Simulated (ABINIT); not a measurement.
SnS2 (P-3m1), treated twice.

```xyz
3
Lattice="3.6456 0.0000 0.0000 -1.8228 3.1572 0.0000 0.0000 0.0000 5.8934" Properties=species:S:1:pos:R:3 pbc="T T T"
Sn    0.0000    0.0000    0.0000
S     0.0000    2.1048    1.4866
S     1.8228    1.0524    4.4068
```

 The runs that relaxed it are not among those shown.

The first (ABINIT, G0W0 on PBE, norm-conserving files, 3×3×2 mesh, 194 bands, screening to 163.3 eV, Godby-Needs plasmon pole) moved the gap on the mesh from 1.88 eV to 2.76 eV.

What gap does the second give (ABINIT, evGW0 on PBE, norm-conserving files, 3×3×2 mesh, 194 bands, screening to 163.3 eV, Godby-Needs plasmon pole, carried to self-consistency)?

2.87 eV, that is +0.11 eV from the first. Updating the levels in G widens the gap a little.

A denser mesh or path gives a starting gap of 1.38 eV: the GW mesh misses a band edge, so its gaps are not the fundamental one.

The 3×3×2 mesh is coarse for this cell, which bears on the long-range parts of exchange and screening.

Measured cost of this study's runs, whether or not they are used above (ABINIT, PBE, SnS2, 3 atoms, cutoff 38 Ha), all on 8 MPI ranks of Intel Xeon Platinum 8259CL at 2.50GHz (Skylake/Cascade Lake), shared host:

| run | k-mesh | bands | screening cutoff | frequencies | runs | wall time |
| --- | --- | --- | --- | --- | --- | --- |
| SCF | 6×6×4 | – | – | – | 1 | 24 s |
| states at fixed density | 3×3×2 | 202 | – | – | 1 | 1.7 min |
| screening | 3×3×2 | 194 | 6 Ha | plasmon pole | 1 | 30 s |
| G0W0 self-energy | 3×3×2 | 194 | 6 Ha | plasmon pole | 1 | 15 s |
| evGW0 self-energy, one cycle | 3×3×2 | 194 | 6 Ha | plasmon pole | 4 | 81 to 91 s each |

Each time is that of one step. Some steps read the files of earlier runs, which need not all be listed here.

[Paths, hosts, dates, memory and timing lines, banners, echoed tables and standing remarks are left out of the program output.]

[Logs are printed without paths, hosts, clocks, repeated set-up lines and the standing remarks that a program may print on its own settings, such as how far it seeks lower states.]

[Runs of the session that timed out or met a known fault of the program may be left out.]

[Hosts, paths, dates, database ids (printed as entryN), source tags and the programs' standing remarks are cut or masked in the printed files.]

[G0W0 gaps are taken among the corrected bands and points alone; a level outside them can change the order at an edge.]

[Where the unnamed code stands beside ABINIT at settings called matched, ABINIT's density can come from a denser mesh and the files from another edition; pairs whose starting gaps differed by over 0.03 eV were left out, so agreement reads better than it is.]
